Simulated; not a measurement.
# Cost against accuracy in the optics of MoS2, part 2 of 2

Aim: to see which settings the spectrum of MoS2 depends on, and what each costs.

DFT, PBE, plane-wave PAW, default files, scalar-relativistic, independent-particle optical response without local fields.

So far. Step 4 (Functional r2SCAN): The static polarisability goes from 7.34 to 6.76 Å, the least direct gap goes from 1.68 to 1.78 eV, the onset goes from 1.68 to 1.78 eV and the strongest peak goes from 2.85 to 3.02 eV, at 2.2 times the base run's time. Step 5 (Scissors of 0.5 eV): The static polarisability goes from 7.34 to 6.42 Å, the least direct gap goes from 1.68 to 2.18 eV, the onset goes from 1.68 to 2.18 eV and the strongest peak goes from 2.85 to 3.35 eV, at about the same cost.

## (7) Coarser mesh, 6×6×1

A change of the response mesh tests the sum over the zone.

input.yaml reads:

```yaml
crystal:
  lattice:
    - [3.1847507674, 0.0, 0.0]
    - [1.5923753837, 2.7580750693, 0.0]
    - [0.0, 0.0, 18.13]
  atoms:
    - { symbol: Mo, position: [0.6666666667, 0.6666666667, 0.4999990381] }
    - { symbol: S, position: [0.0, 0.0, 0.4138054324] }
    - { symbol: S, position: [0.0, 0.0, 0.5861945676] }
kpoints:
  mp_grid: { grid: [10, 10, 1] }
scf:
  occupations: { method: fixed }
hamiltonian:
  xc: pbe
  pseudopotentials: { kind: paw }
output:
  optics:
    e_range: [0, 12]
    de: 0.05
    sigma: 0.1
    nscf_kmesh: { grid: [6, 6, 1] }
    bands: { spectra_wanted_up_to: 12 }
```

Launch:

```bash
> dft run input.yaml --threads 4 --pin off --max-ram 8192MiB --backend cpu --events-out ev --progress --plain --runs-dir out
```

Numbers of over 12 decimals in the logs are rounded to 6 here.

Output:

```text
[...]
Crystal: 3 atoms, lattice volume = 159.250 Å³
Basis set: ecut = 420 eV, 3121 PW (Γ)
Bands: 17, of which v1, the nominal top of the filled ones, is band 13 counted from 1 (12 counted from 0)
[...]
k-points: 14 of 100 (time reversal used)
[...]
SCF 1 converged in 9 iterations: F = -6762.816222 eV  dr2 = 3.70e-12
[...]
SCF converged after 9 iterations
Free energy (F): -6762.816222 eV
[...]
Fermi energy:    -0.497102 eV
[...]
(head of the table of spectra)
# eps_inf(xx yy zz) = 6.084638 6.084638 3.510536
# eps_inf_bands = all
# eps_inf_summed_bands(xx yy zz) = 6.056244 6.056244 3.483791
# eps_inf_completed(xx yy zz) = 6.084638 6.084638 3.510536
# k_sum = mesh_cells
# eps2_relative_error = 0.0023
# eps_inf_relative_error = 0.0040
# f_sum_n_eff(xx yy zz) = 19.214419 19.214419 19.416054 of n_electrons = 26.000000
# f_sum_n_eff_momentum_only(xx yy zz) = 20.672840 20.672840 20.842623
# n_bands = 38
# n_bands_set_by = photon_energy
# valid_up_to_ev = 15.193107
# evaluated_top_ev = 81.250000
# all_electron_strengths = true
# band_completion = completed
# lanczos_steps = 9
# wanted_up_to_ev = 12.000000
# change_inside_cells = 0.0025 (estimated)
```

Wall time 8.9 s (4 threads of Intel Xeon Platinum 8559C (Emerald Rapids), shared host); peak memory 0.72 GiB.

This step gave:

| Property | Result |
| --- | --- |
| static polarisability along x | 7.336 Å |
| onset (0.5 % absorbance, or the direct gap if higher) | 1.675 eV |
| strongest absorbance peak | 2.850 eV |
| peak absorbance | 29.40 % |
| least direct gap on the mesh | 1.675 eV |
| bands summed | 38 |
| spectra valid up to | 15.19 eV |
| program's estimate of the k-sum error in Im epsilon | 0.23 % |
| electrons in the f-sum | 19.21 |

The runs together. Table of absorbance of the free sheet by photon energy; read off at these points:

```tsv
photon energy (eV)	base run (%)	coarser mesh, 6×6×1 (%)
1.250	0	0
1.500	0.0283	0.0284
1.750	3.93	3.93
2.000	4.56	4.55
2.250	4.99	4.99
2.500	10.7	10.7
2.750	25.9	25.9
2.850	29.4	29.4
3.000	19.9	20.0
3.250	11.0	11.0
3.500	16.1	16.1
3.600	16.9	16.9
3.750	15.3	15.2
4.000	13.7	13.7
4.250	17.6	17.6
4.350	18.9	18.9
4.500	16.6	16.7
4.750	14.6	14.5
5.000	15.2	15.3
5.150	17.2	17.2
5.250	14.9	14.9
5.500	11.2	11.2
5.750	15.0	15.0
6.000	15.1	15.1
6.250	16.3	16.2
6.500	9.64	9.66
6.750	9.79	9.79
7.000	10.1	10.1
7.250	7.18	7.17
7.500	8.70	8.69
7.750	8.91	8.91
8.000	3.85	3.85
8.250	4.38	4.40
8.500	4.00	4.01
8.750	5.62	5.62
9.000	8.79	8.78
9.250	8.57	8.58
9.500	9.73	9.73
9.750	9.01	9.04
10.000	10.6	10.5
10.250	16.3	16.3
10.500	16.7	16.7
10.750	18.6	18.6
11.000	16.0	16.0
11.250	13.9	13.9
11.500	12.1	12.1
11.750	10.9	10.9
12.000	12.9	12.9
```

The static polarisability stays at 7.34 Å, the least direct gap stays at 1.68 eV, the onset stays at 1.68 eV and the strongest peak stays at 2.85 eV, in 61 % of the base run's time.

## (8) Uniaxial strain, x -2.0 %

Deforming the cell changes overlaps and with them gaps and oscillator strengths.

input.yaml, the sections that differ from step 7:

```yaml
crystal:
  lattice:
    - [3.1210557521, 0.0, 0.0]
    - [1.560527876, 2.7580750693, 0.0]
    - [0.0, 0.0, 18.13]
  atoms:
    - { symbol: Mo, position: [0.6666666667, 0.6666666667, 0.4999990381] }
    - { symbol: S, position: [0.0, 0.0, 0.4138054324] }
    - { symbol: S, position: [0.0, 0.0, 0.5861945676] }
output:
  optics:
    e_range: [0, 12]
    de: 0.05
    sigma: 0.1
    nscf_kmesh: { grid: [18, 18, 1] }
    bands: { spectra_wanted_up_to: 12 }
# kpoints, scf, hamiltonian: as in step 7
```

Output:

```text
[...]
Crystal: 3 atoms, lattice volume = 156.065 Å³
Basis set: ecut = 420 eV, 3037 PW (Γ)
Bands: 17, of which v1, the nominal top of the filled ones, is band 13 counted from 1 (12 counted from 0)
[...]
k-points: 31 of 100 (time reversal used)
[...]
SCF 1 converged in 10 iterations: F = -6762.798503 eV  dr2 = 5.45e-12
[...]
SCF converged after 10 iterations
Free energy (F): -6762.798503 eV
[...]
Fermi energy:    -0.450599 eV
[...]
(head of the table of spectra)
# eps_inf(xx yy zz) = 5.957122 6.039946 3.536753
# eps_inf_bands = all
# eps_inf_summed_bands(xx yy zz) = 5.929304 6.011958 3.510509
# eps_inf_completed(xx yy zz) = 5.957122 6.039946 3.536753
# k_sum = mesh_cells
# eps2_relative_error = 0.0007
# eps_inf_relative_error = 0.0039
# f_sum_n_eff(xx yy zz) = 19.278783 19.263685 19.475188 of n_electrons = 26.000000
# f_sum_n_eff_momentum_only(xx yy zz) = 20.745811 20.732911 20.903069
# n_bands = 38
# n_bands_set_by = photon_energy
# valid_up_to_ev = 15.198692
# evaluated_top_ev = 81.050000
# all_electron_strengths = true
# band_completion = completed
# lanczos_steps = 8
# wanted_up_to_ev = 12.000000
# change_inside_cells = 0.0007 (estimated)
```

The job ended after 29 s (4 threads; peak memory 1.2 GiB; 97 s of CPU time).

Read-outs, printed or worked out from the files:

```
static polarisability along x                         : 7.152 Å
onset (0.5 % absorbance, or the direct gap if higher) : 1.772 eV
strongest absorbance peak                             : 2.799 eV
peak absorbance                                       : 25.52 %
least direct gap on the mesh                          : 1.772 eV
spectra valid up to                                   : 15.20 eV
program's estimate of the k-sum error in Im epsilon   : 0.07 %
electrons in the f-sum                                : 19.28
```

The atoms keep their fractional positions in the strained cell; they aren't relaxed.

The static polarisability goes from 7.34 to 7.15 Å, the least direct gap goes from 1.68 to 1.77 eV, the onset goes from 1.68 to 1.77 eV and the strongest peak goes from 2.85 to 2.80 eV, at 2.0 times the base run's time.

## (9) Runs side by side

Missteps, static runs and runs along another axis are left out of this table.

Times are for 4 threads of Intel Xeon Platinum 8559C (Emerald Rapids), shared host. Results by setting:

```tsv
no.	run	static polarisability along x (Å)	onset (0.5 % absorbance, or the direct gap if higher) (eV)	strongest absorbance peak (eV)	time	memory (GiB)
1	spectrum	7.335	1.675	2.850	15 s	0.94
2	functional r2SCAN	6.759	1.779	3.025	33 s	1.3
3	scissors of 0.5 eV	6.422	2.175	3.349	15 s	0.94
4	coarser mesh, 6×6×1	7.336	1.675	2.850	8.9 s	0.72
5	uniaxial strain, x -2.0 %	7.152	1.772	2.799	29 s	1.2
```

## (10) Summary of results

```
static polarisability along x                         : 7.34 Å
onset (0.5 % absorbance, or the direct gap if higher) : 1.68 eV
strongest absorbance peak                             : 2.85 eV
peak absorbance                                       : 29.4 %
```

The static polarisability, missteps apart, moves most in “scissors of 0.5 eV” (-12 %), “functional r2SCAN” (-8 %) and “uniaxial strain, x -2.0 %” (-3 %). It changes by under 1 % in “coarser mesh, 6×6×1”. Lines 0.1 eV wide carry a tail of absorption under the direct gap, past the threshold already at 1.58 eV. Across the runs of step 9 the static polarisability along x runs from 6.42 Å (scissors of 0.5 eV) to 7.34 Å (coarser mesh, 6×6×1), while the wall time spans a factor of 3.7. Excitons and phonon-assisted transitions are missing, and so are local fields; PBE gaps are as a rule too small, which pulls the onset down and the polarisability up. In the base run ε includes the program's bounded estimate of what the bands above those summed add. In the base run the cell is 18.1 Å high, and the in-plane polarisability is (ε − 1) times that height over 4π; a run in another cell uses its own height.

[Logs are printed without paths, hosts, clocks, repeated set-up lines and the standing remarks that a program may print on its own settings, such as how far it seeks lower states.]

[Hosts, paths, dates, database ids (printed as entryN), source tags and the programs' standing remarks are cut or masked in the printed files.]
